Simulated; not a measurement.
# The substitutional impurity Au_C in C (Fd-3m) at charge 0

Wanted: the geometry of Au_C at charge 0 in C (Fd-3m), and the states that it brings. We take a cell of 128 host atoms with 1 C taken out and 1 Au put in.

Calculated with an electronic-structure code; plane-wave PAW DFT, PBEsol; relaxation and single points of a defect supercell.

## 1. The structure

The cell holds 128 atoms: 127 C and 1 Au. Cell: a = 10.052 Å, b = 10.052 Å, c = 10.052 Å, α = 60.0°, β = 60.0°, γ = 60.0°. It derives from C (space group Fd-3m). Nearest the centre at fractional (0.500, 0.500, 0.500): Au85 at 0.00 Å, C86 at 1.54 Å, C54 at 1.54 Å, C78 at 1.54 Å, C84 at 1.54 Å, C53 at 2.51 Å, C55 at 2.51 Å, C83 at 2.51 Å.

Known beforehand: the electronic dielectric constant, 5.87, and the static one, 5.87, from a response run on this crystal (DFPT, PBEsol) at that run's own cell.

The cell's shortest repeat is 10.1 Å.

Spin is on, and the cell's moment is fixed at 1 μB.

## 2. Geometry, PBEsol

Random displacements of about 0.05 Å break the site symmetry at the start, so that the relaxation can reach a distorted minimum if there is one. Forces are taken at one point at (¼, ¼, ¼). The electron count is odd, so at least one spin is unpaired; this run locks the moment at 1 μB.

The input, q0_M1.relax/input.yaml:

```yaml
crystal:
  lattice:
    - [0.0, 1.77688093, 1.77688093]
    - [1.77688093, 0.0, 1.77688093]
    - [1.77688093, 1.77688093, 0.0]
  atoms:
    - { symbol: C, position: [0.0, 0.0, 0.0] }
    - { symbol: C, position: [0.25, 0.25, 0.25] }
  supercell: [4, 4, 4]
  defects: [{ substitution: { at: 84, symbol: Au } }]
basis:
  ecutwfc: 420
  xc_grid: 2
hamiltonian:
  xc: pbesol
  pseudopotentials: { kind: paw, paw: { folder: soft_1 }, xc_functional: pbe }
kpoints:
  mp_grid: { grid: [1, 1, 1], shift: [0.25, 0.25, 0.25] }
magnetization:
  spin_polarized: true
  initial_magnetization: 1
  spin_locking: { lock_magnetization: hard }
scf:
  occupations: { method: fixed }
  max_iter: 80
output:
  forces: true
  charged_corrections: { epsilon: 5.87, static_epsilon: 5.87 }
relax:
  f_tol: 0.02
  max_steps: 80
  random_displacement: { amplitude: 0.05, seed: 7938 }
checkpoint:
  write: "../q0_M1.relax.run"
  compress: false
  write_wavefunctions: true
  write_every: 100000
```

Launch:

```bash
> dft run input.yaml --threads 4 --pin off --max-ram 7536MiB --backend cpu --events-out ev --progress --plain --runs-dir out
```

Numbers of over 12 decimals in the logs are rounded to 6 here.

The log of the run:

```text
[... repeated set-up lines and file paths are left out, and long positions are rounded to six places ...]
Engine: dft, x86_64-unknown-linux-gnu
Pseudopotentials: kind: paw
Pseudopotential: C, paw, valence charge 4, recommended cutoff 420 eV (normal), soft_1/C.paw
Pseudopotential: Au, paw, valence charge 19, recommended cutoff 420 eV (normal), soft_1/Au.paw
Functional definition: PBEsol
  exchange = pbesol_x
  correlation = pbesol_c
Crystal: 128 atoms, lattice volume = 718.100 Å³
Basis set: ecut = 420 eV, 14163 PW (Γ), exchange–correlation on 144×144×144 points (8 copies of the dense FFT grid, shifted against one another)
Bands: 392, of which v1, the nominal top of the filled ones, is band 264 counted from 1 (263 counted from 0)
Symmetry: 1 space group operations
k-points: 1
Non-local potential: C, projectors of the file, l = 0: 2, l = 1: 2, l = 2: 1
Non-local potential: Au, projectors of the file, l = 0: 3, l = 1: 2, l = 2: 2, l = 3: 1
PAW form: soft (Blöchl's): semilocal exchange-correlation on the pseudo side does not see the compensation charge
PAW frozen core: C, regenerated for the run's functional, and the local potential with it (the file was generated under x = pbe(κ = 0.804, μ = 0.219515), c = pbe(β = 0.066725))
PAW frozen core: Au, regenerated for the run's functional, and the local potential with it (the file was generated under x = pbe(κ = 0.804, μ = 0.219515), c = pbe(β = 0.066725))
PAW one-centre angular grid: C, 110 points (default); XC on 64 Gauss nodes
PAW one-centre angular grid: Au, 590 points (default); XC on 64 Gauss nodes
Initial density: superposition of atomic densities (chi_scale 0.1, normalization cell)
Starting moments: Σ|m| = 1 μB on 128 of 128 sites
Initial wavefunctions: pseudopotential atomic-orbital guess
Functional: x = pbesol(κ = 0.804, μ = 0.123457), c = pbesol(β = 0.046)
SCF iter   1: F=—  HF=-44334.784858 eV  |F-HF|=—  |Δ(HF+E_count)|=         —  Δρ=7.45e-2 (↑7.38e-2 ↓7.45e-2)  dr2=1.25e2  dr2_m=5.21e-2  M=1.000 μB ∫|m|=1.001 μB  β_m=0.30  ethr=3.10e-3  ⟨swp⟩=4.0  Hψ=2640  notcnv=0  defer=248
preconditioner: auto → Resta (q_TF=auto, 2.591 Å⁻¹)  ε∞=4.4  [insulator: Δε(μ)=0.144 eV  Ē_g=17.198 eV  n_scr=180 (ndim 8)  ℏωp=31.6 eV  f_vac=0.000  ε∞_Penn≈4.4]
spin=Collinear: Resta preconditioning applied to the charge; magnetization (m = ρ↑ − ρ↓) channel mixes plain (no charge-response kernel on spin).
SCF iter   2: F=—  HF=-44311.644262 eV  |F-HF|=—  |Δ(HF+E_count)|=    2.31e1  Δρ=5.23e-2 (↑5.19e-2 ↓5.23e-2)  dr2=5.71e1  dr2_m=5.11e-2  M=1.000 μB ∫|m|=1.013 μB  β_m=0.61  ethr=3.10e-3  ⟨swp⟩=3.0  Hψ=1334  notcnv=0  defer=251
SCF iter   3: F=—  HF=-44290.593901 eV  |F-HF|=—  |Δ(HF+E_count)|=    2.11e1  Δρ=1.38e-2 (↑1.31e-2 ↓1.38e-2)  dr2=5.58e0  dr2_m=3.31e-2  M=1.000 μB ∫|m|=1.036 μB  β_m=0.60  ethr=3.10e-3  ⟨swp⟩=3.0  Hψ=1343  notcnv=0  defer=250
SCF iter   4: F=—  HF=-44289.997824 eV  |F-HF|=—  |Δ(HF+E_count)|=   5.96e-1  Δρ=6.52e-3 (↑6.52e-3 ↓6.18e-3)  dr2=1.28e0  dr2_m=2.91e-3  M=1.000 μB ∫|m|=1.081 μB  β_m=0.52  ethr=1.06e-3  ⟨swp⟩=3.0  Hψ=1079  notcnv=0  defer=253
SCF iter   5: F=—  HF=-44289.761925 eV  |F-HF|=—  |Δ(HF+E_count)|=   2.36e-1  Δρ=3.56e-3 (↑3.20e-3 ↓3.56e-3)  dr2=2.77e-1  dr2_m=3.62e-3  M=1.000 μB ∫|m|=1.138 μB  β_m=0.76  ethr=2.43e-4  ⟨swp⟩=3.0  Hψ=810  notcnv=0  defer=253
SCF iter   6: F=—  HF=-44289.812287 eV  |F-HF|=—  |Δ(HF+E_count)|=   5.04e-2  Δρ=9.11e-3 (↑4.73e-3 ↓9.11e-3)  dr2=1.30e0  dr2_m=7.70e-2  M=1.000 μB ∫|m|=1.467 μB  β_m=0.62  ethr=5.25e-5  ⟨swp⟩=3.5  Hψ=1081  notcnv=0  defer=253  recentre
SCF iter   7: F=—  HF=-44289.781111 eV  |F-HF|=—  |Δ(HF+E_count)|=   3.12e-2  Δρ=2.80e-3 (↑1.09e-3 ↓2.80e-3)  dr2=1.13e-1  dr2_m=6.40e-3  M=1.000 μB ∫|m|=1.342 μB  β_m=0.53  ethr=5.25e-5  ⟨swp⟩=3.0  Hψ=1074  notcnv=0  defer=253
SCF iter   8: F=—  HF=-44289.775167 eV  |F-HF|=—  |Δ(HF+E_count)|=   5.94e-3  Δρ=2.03e-3 (↑7.09e-4 ↓2.03e-3)  dr2=2.44e-2  dr2_m=1.03e-2  M=1.000 μB ∫|m|=1.474 μB  β_m=0.64  ethr=2.15e-5  ⟨swp⟩=2.5  Hψ=678  notcnv=0  defer=253
SCF iter   9: F=—  HF=-44289.783522 eV  |F-HF|=—  |Δ(HF+E_count)|=   8.36e-3  Δρ=1.53e-3 (↑9.09e-4 ↓1.53e-3)  dr2=5.00e-3  dr2_m=9.41e-3  M=1.000 μB ∫|m|=1.634 μB  β_m=0.82  ethr=4.63e-6  ⟨swp⟩=3.5  Hψ=1071  notcnv=0  defer=250
SCF iter  10: F=—  HF=-44289.801490 eV  |F-HF|=—  |Δ(HF+E_count)|=   1.80e-2  Δρ=8.13e-4 (↑8.13e-4 ↓5.98e-4)  dr2=2.74e-3  dr2_m=2.72e-3  M=1.000 μB ∫|m|=1.894 μB  β_m=0.91  ethr=9.49e-7  ⟨swp⟩=4.0  Hψ=1203  notcnv=0  defer=253
SCF iter  11: F=—  HF=-44289.803050 eV  |F-HF|=—  |Δ(HF+E_count)|=   1.56e-3  Δρ=5.41e-4 (↑5.38e-4 ↓5.41e-4)  dr2=2.31e-3  dr2_m=1.49e-3  M=1.000 μB ∫|m|=2.016 μB  β_m=0.90  ethr=5.19e-7  ⟨swp⟩=3.5  Hψ=1203  notcnv=0  defer=253
SCF iter  12: F=—  HF=-44289.804514 eV  |F-HF|=—  |Δ(HF+E_count)|=   1.46e-3  Δρ=3.25e-4 (↑1.39e-4 ↓3.25e-4)  dr2=1.05e-3  dr2_m=2.01e-4  M=1.000 μB ∫|m|=1.914 μB  β_m=0.84  ethr=4.38e-7  ⟨swp⟩=3.5  Hψ=1208  notcnv=0  defer=253
SCF iter  13: F=—  HF=-44289.804459 eV  |F-HF|=—  |Δ(HF+E_count)|=   5.44e-5  Δρ=1.66e-4 (↑1.52e-4 ↓1.66e-4)  dr2=7.84e-5  dr2_m=1.49e-4  M=1.000 μB ∫|m|=1.916 μB  β_m=0.92  ethr=2.00e-7  ⟨swp⟩=2.5  Hψ=1045  notcnv=0  defer=253
SCF iter  14: F=—  HF=-44289.804711 eV  |F-HF|=—  |Δ(HF+E_count)|=   2.52e-4  Δρ=3.63e-5 (↑3.63e-5 ↓2.83e-5)  dr2=1.32e-5  dr2_m=4.49e-6  M=1.000 μB ∫|m|=1.940 μB  β_m=0.87  ethr=1.49e-8  ⟨swp⟩=4.0  Hψ=1309  notcnv=0  defer=253
SCF iter  15: F=—  HF=-44289.804713 eV  |F-HF|=—  |Δ(HF+E_count)|=   2.33e-6  Δρ=2.29e-5 (↑2.29e-5 ↓1.15e-5)  dr2=1.77e-6  dr2_m=1.76e-6  M=1.000 μB ∫|m|=1.938 μB  β_m=0.93  ethr=1.90e-9  ⟨swp⟩=4.0  Hψ=1849  notcnv=0
SCF iter  16: F=—  HF=-44289.804715 eV  |F-HF|=—  |Δ(HF+E_count)|=   1.59e-6  Δρ=7.80e-6 (↑7.80e-6 ↓6.67e-6)  dr2=4.73e-7  dr2_m=2.57e-7  M=1.000 μB ∫|m|=1.936 μB  β_m=0.96  ethr=3.36e-10  ⟨swp⟩=4.0  Hψ=1824  notcnv=0
SCF iter  17: F=-44289.804715 eV  HF=-44289.804715 eV  |F-HF|=3.22e-8  |Δ(HF+E_count)|=   3.53e-7  Δρ=2.52e-6 (↑1.27e-6 ↓2.52e-6)  dr2=5.68e-8  dr2_m=1.39e-8  M=1.000 μB ∫|m|=1.935 μB  ethr=8.98e-11  ⟨swp⟩=3.5  Hψ=1347  notcnv=0
SCF 1 converged in 17 iterations: F = -44289.804715 eV  dr2 = 5.68e-8
  greatest PAW one-centre occupation: 1.002 electrons in one spin orbital (limit 2), on the Au atom at site 84 (counted from 0), in its partial waves of l = 1
relax step   1: F+E_penalty+E_count = -44289.80471528 eV  Δ(F+E_penalty+E_count) = +0.000e0 eV  max|allowed force component| = 2.165e1 eV/Å  Δτ_max = 0.0000 Å  (17 SCF iters, dr2 threshold 1.00e-5 eV, accepted)
[... the SCF cycles and remarks between the steps are left out from here to the last step ...]
relax step   2: F+E_penalty+E_count = -44310.41168095 eV  Δ(F+E_penalty+E_count) = -2.061e1 eV  max|allowed force component| = 8.279e0 eV/Å  Δτ_max = 0.1968 Å  (8 SCF iters, dr2 threshold 1.00e-4 eV, accepted)
relax step   3: F+E_penalty+E_count = -44316.06750991 eV  Δ(F+E_penalty+E_count) = -5.656e0 eV  max|allowed force component| = 3.308e0 eV/Å  Δτ_max = 0.2000 Å  (14 SCF iters, dr2 threshold 1.00e-4 eV, accepted)
relax step   4: F+E_penalty+E_count = -44316.51747692 eV  Δ(F+E_penalty+E_count) = -4.500e-1 eV  max|allowed force component| = 1.067e0 eV/Å  Δτ_max = 0.1447 Å  (10 SCF iters, dr2 threshold 1.00e-4 eV, accepted)
relax step   5: F+E_penalty+E_count = -44316.04791761 eV  Δ(F+E_penalty+E_count) = +4.696e-1 eV  max|allowed force component| = 2.656e0 eV/Å  Δτ_max = 0.2000 Å  (10 SCF iters, dr2 threshold 1.00e-4 eV, rejected (line search))
relax step   6: F+E_penalty+E_count = -44316.62063000 eV  Δ(F+E_penalty+E_count) = -1.032e-1 eV  max|allowed force component| = 2.738e-1 eV/Å  Δτ_max = 0.0679 Å  (14 SCF iters, accepted)
relax step   7: F+E_penalty+E_count = -44316.62922371 eV  Δ(F+E_penalty+E_count) = -8.594e-3 eV  max|allowed force component| = 1.669e-1 eV/Å  Δτ_max = 0.0154 Å  (8 SCF iters, dr2 threshold 4.94e-6 eV, accepted)
relax step   8: F+E_penalty+E_count = -44316.63307067 eV  Δ(F+E_penalty+E_count) = -3.847e-3 eV  max|allowed force component| = 1.918e-1 eV/Å  Δτ_max = 0.0103 Å  (9 SCF iters, dr2 threshold 1.83e-6 eV, accepted)
relax step   9: F+E_penalty+E_count = -44316.63615490 eV  Δ(F+E_penalty+E_count) = -3.084e-3 eV  max|allowed force component| = 9.280e-2 eV/Å  Δτ_max = 0.0135 Å  (8 SCF iters, dr2 threshold 1.37e-5 eV, accepted)
relax step  10: F+E_penalty+E_count = -44316.63760679 eV  Δ(F+E_penalty+E_count) = -1.452e-3 eV  max|allowed force component| = 5.540e-2 eV/Å  Δτ_max = 0.0069 Å  (9 SCF iters, dr2 threshold 2.02e-6 eV, accepted)
relax step  11: F+E_penalty+E_count = -44316.63804050 eV  Δ(F+E_penalty+E_count) = -4.337e-4 eV  max|allowed force component| = 8.405e-2 eV/Å  Δτ_max = 0.0059 Å  (9 SCF iters, dr2 threshold 7.19e-7 eV, accepted)
relax step  12: F+E_penalty+E_count = -44316.63817382 eV  Δ(F+E_penalty+E_count) = -1.333e-4 eV  max|allowed force component| = 1.036e-2 eV/Å  Δτ_max = 0.0024 Å  (8 SCF iters, dr2 threshold 2.52e-6 eV, accepted)
iter 1 solved again at ethr=1.00e-12 eV; its pass at ethr=3.10e-3 eV (dr2=3.50e-9 eV) is discarded
SCF iter   1: F=—  HF=-44316.638174 eV  |F-HF|=—  |Δ(HF+E_count)|=         —  Δρ=5.17e-7 (↑5.17e-7 ↓4.02e-7)  dr2=3.56e-9  dr2_m=7.93e-10  M=1.000 μB ∫|m|=1.255 μB  β_m=0.30  ethr=1.00e-12  ⟨swp⟩=2.0  Hψ=2272  notcnv=0  defer=242
iter 2 did not close the SCF: its close was put off for a magnetic moment that had not settled (scf_convergence_deferred on its scf_iter line)
SCF iter   2: F=-44316.638174 eV  HF=-44316.638174 eV  |F-HF|=1.02e-10  |Δ(HF+E_count)|=  2.18e-10  Δρ=3.45e-7 (↑3.45e-7 ↓3.05e-7)  dr2=8.08e-10  dr2_m=5.40e-10  M=1.000 μB ∫|m|=1.255 μB  β_m=0.49  ethr=1.00e-12  ⟨swp⟩=2.0  Hψ=1319  notcnv=0
SCF iter   3: F=-44316.638174 eV  HF=-44316.638174 eV  |F-HF|=2.04e-10  |Δ(HF+E_count)|=  4.66e-10  Δρ=2.26e-7 (↑2.26e-7 ↓2.05e-7)  dr2=9.47e-11  dr2_m=2.86e-10  M=1.000 μB ∫|m|=1.255 μB  ethr=1.00e-12  ⟨swp⟩=1.0  Hψ=1437  notcnv=0
SCF 13 converged in 3 iterations: F = -44316.638174 eV  dr2 = 9.47e-11
relax step  13: F+E_penalty+E_count = -44316.63817382 eV  Δ(F+E_penalty+E_count) = -2.699e-9 eV  max|allowed force component| = 1.037e-2 eV/Å  Δτ_max = 0.0000 Å  (3 SCF iters, accepted)
NSCF: frozen V_eff on 1 k-points
the band table was solved once a step of the walk had ended and its energy, with any forces and stress, was formed, with the checks that follow a solve (3593 applications of the Hamiltonian). They found nothing against the state; [...]
SCF converged after 3 iterations
Magnetization: 1.0000 μB (264.0000 up, 263.0000 down)
Absolute magnetization: 1.2629 μB (∫|ρ↑−ρ↓|, with the PAW one-centre terms)
Spin contamination: 0.0214 ħ² per cell (⟨S²⟩ above its minimum at these occupations)
Per-site moments (μB) at R_I (Å): [(-5.12902897978328e-5, 0.634218), (0.000321174, 0.633924), (-5.27068829360662e-5, 0.633587), [... 125 left out ...]
Free energy (F): -44316.638174 eV
Harris-Foulkes:  -44316.638174 eV  (|F-HF|=2.04e-10)
Internal energy: -44316.638174 eV  (E = F + TS)
E sigma→0 (E₀):  -44316.638174 eV
Fermi energy:    16.014976 (↑ 16.014976, ↓ 15.890645) eV
--- Per-component energies (eV) ---
  E_band       = 2119.645589
  E_kinetic    = 12082.313200
  E_local      = -9630.201374  (includes V_loc(G=0)·N_el)
  E_nonlocal   = 3024.960464
  E_hartree    = 2895.112945
  E_xc         = -6259.060024
  E_vxc        = -7751.506965  (∫ρ·V_xc dr)
  E_paw        = -21797.908703  (= ΣΔE_a)
  E_vpaw       = -1396.149733  (= ΣTr[D̂ρ^β])
  E_aug_tail   = 0.004041  (compensation charges beyond the density's cutoff)
  E_ewald      = -24634.848011
  E_core_change = 2.989289  (= ΣΔE_core)
  E_smearing   = -0.000000  (= −TS)
  E_closure    = 0.000000  (closes the sum)
  Σ components = -44316.638174   (vs F -44316.638174, Δ=0.00e0)
--- Forces (eV/Å), atoms counted from 1 ---
  atom   1  C     -0.00006293    -0.00003781    -0.00028215
  atom   2  C     -0.00049714     0.00034293    -0.00050395
  [... 50 atoms left out ...]
  atom  53  C      0.00471031    -0.00004027    -0.00152819
  atom  54  C     -0.00263795    -0.00588775     0.00255359
  atom  55  C     -0.00023112    -0.00300941    -0.00229216
  [... 5 atoms left out ...]
  atom  61  C      0.00063417    -0.00003819    -0.00383692
  [... 16 atoms left out ...]
  atom  78  C     -0.00809305    -0.00137378    -0.00587153
  atom  79  C      0.00296666    -0.00051371    -0.00312328
  [... 4 atoms left out ...]
  atom  84  C      0.00329799    -0.00844369    -0.00023337
  atom  85  Au    -0.01036536    -0.00437140    -0.00319198
  atom  86  C      0.00371204    -0.00276440     0.00336968
  atom  87  C      0.00654073     0.00475692    -0.00112024
  [... 41 atoms left out ...]
  max |Σ_I F_I| component: 5.03e-6 eV/Å
--- Band table (eV) ---
  k-point 0 ↑: bands = ["-92.5953", "-44.1559", "-44.0796", "-43.9794", [... 384 left out ...] "24.8491", "24.8549", "24.8878", "24.8917"]
  k-point 0 ↓: bands = ["-92.4974", "-44.0237", "-43.9978", "-43.8640", [... 384 left out ...] "24.8628", "24.8636", "24.9001", "24.9121"]
--- Relaxed structure (13 steps of the walk, 12 accepted, 0 SCFs on fresh bases) ---
  F+E_penalty+E_count = -44316.63817382 eV   max|allowed force component| = 1.037e-2 eV/Å
  atoms:
    - { symbol: C, position: [0.000128, -0.000601, 0.000365] }
    - { symbol: C, position: [0.062849, 0.062124, 0.062536] }
    [... 50 atoms left out ...]
    - { symbol: C, position: [0.245200, 0.501579, 0.500001] }
    - { symbol: C, position: [0.275735, 0.576835, 0.572820] }
    - { symbol: C, position: [0.246261, 0.501471, 0.752581] }
    [... 5 atoms left out ...]
    - { symbol: C, position: [0.243079, 0.755308, 0.500951] }
    [... 16 atoms left out ...]
    - { symbol: C, position: [0.577561, 0.275122, 0.572750] }
    - { symbol: C, position: [0.502215, 0.245554, 0.752540] }
    [... 4 atoms left out ...]
    - { symbol: C, position: [0.572406, 0.571588, 0.268068] }
    - { symbol: Au, position: [0.508358, 0.507731, 0.494420] }
    - { symbol: C, position: [0.575322, 0.574573, 0.587492] }
    - { symbol: C, position: [0.501762, 0.501024, 0.760242] }
    [... 41 atoms left out ...]
```

Wall time 4.6 min (4 threads of Intel Xeon Platinum 8488C (Sapphire Rapids), shared host); peak memory 3.4 GiB.

The steps of the relaxation:

```tsv
step	energy less that of the first step (eV)	largest force component (eV/Å)
1	0.0000	21.6491
2	-20.6070	8.2793
3	-26.2628	3.3084
4	-26.7128	1.0667
5	-26.2432	2.6561
6	-26.8159	0.2738
7	-26.8245	0.1669
8	-26.8284	0.1918
9	-26.8314	0.0928
10	-26.8329	0.0554
11	-26.8333	0.0840
12	-26.8335	0.0104
13	-26.8335	0.0104
```

Relaxation step 5 was tried and not accepted.

The atoms that moved most (Å, from the sites as typed, ahead of the random displacement, the mean shift of all atoms taken out):

```tsv
atom	dx	dy	dz	length
C86	0.264	0.264	0.178	0.414
C84	-0.250	-0.250	0.136	0.379
C54	0.176	-0.192	-0.159	0.305
C78	-0.192	0.176	-0.158	0.304
Au85	0.016	0.015	0.115	0.117
C87	0.081	0.081	0.020	0.116
C83	-0.079	-0.079	0.005	0.112
C93	0.059	0.036	0.029	0.075
```

The largest force component ends at 0.0104 eV/Å, within the tolerance of 0.02 eV/Å. The energy fell by 26.83 eV, counted from the randomly displaced start.

Neighbours of Au85 at the end:

```tsv
atom	distance (Å)
C86	1.868
C84	1.868
C78	1.911
C54	1.911
C93	2.485
C117	2.485
C91	2.489
C115	2.490
```

[end of part 1 of 2]

[Logs are printed without paths, hosts, clocks, repeated set-up lines and the standing remarks that a program may print on its own settings, such as how far it seeks lower states.]

[Hosts, paths, dates, database ids (printed as entryN), source tags and the programs' standing remarks are cut or masked in the printed files.]

[A defect's name tells the site on which it was built; relaxed atoms can leave that site.]

[For some hosts the program warned that the k-mesh of the response run may be too coarse for force constants and the static dielectric constant; such warnings are not shown here.]
